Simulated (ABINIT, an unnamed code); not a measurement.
Planning a run of ABINIT 10.8.3 on KH2N (P2_1/m). The input:

```
acell 3*1.0 Angstrom
rprim 
  4.586000000000 -0.000000000000 -0.000000000000
  -0.000000000000 3.904000000000 0.000000000000
  -0.628873337400 0.000000000000 6.191142651000
ntypat 3
znucl 19 1 7
natom 8
typat 1 1 2 2 2 2 3 3
xred 
  0.228000000000 0.250000000000 0.295000000000
  0.772000000000 0.750000000000 0.705000000000
  0.290000000000 0.040000000000 0.880000000000
  0.710000000000 0.540000000000 0.120000000000
  0.710000000000 0.960000000000 0.120000000000
  0.290000000000 0.460000000000 0.880000000000
  0.289000000000 0.250000000000 0.778000000000
  0.711000000000 0.750000000000 0.222000000000
pp_dirpath "pseudos"
pseudos "K.upf, H.upf, N.upf"
ecut 36
ngkpt 4 4 4
nshiftk 1
shiftk 0 0 0
kptopt 1
chksymbreak 0
istwfk *1
occopt 1
irdwfk 1
optdriver 3
nband 118
ecuteps 5.2
inclvkb 2
awtr 1
symchi 1
indata_prefix "in"
outdata_prefix "out"
tmpdata_prefix "tmp"
```

```sh
OMP_NUM_THREADS=1 mpirun -n 4 abinit run.abi > log
```

Question: How long will it take on 4 MPI ranks of Arm Neoverse V2, shared host, and how much memory?

It took 11 min; on shared hardware allow 5.7 min to 23 min. Peak host memory was 4.7 GiB.

[Paths, hosts, dates, memory and timing lines, banners, echoed tables and standing remarks are left out of the program output.]

[Logs are printed without paths, hosts, clocks, repeated set-up lines and the standing remarks that a program may print on its own settings, such as how far it seeks lower states.]

[Runs of the session that timed out or met a known fault of the program may be left out.]

[Hosts, paths, dates, database ids (printed as entryN), source tags and the programs' standing remarks are cut or masked in the printed files.]

[G0W0 gaps are taken among the corrected bands and points alone; a level outside them can change the order at an edge.]

[Where the unnamed code stands beside ABINIT at settings called matched, ABINIT's density can come from a denser mesh and the files from another edition; pairs whose starting gaps differed by over 0.03 eV were left out, so agreement reads better than it is.]
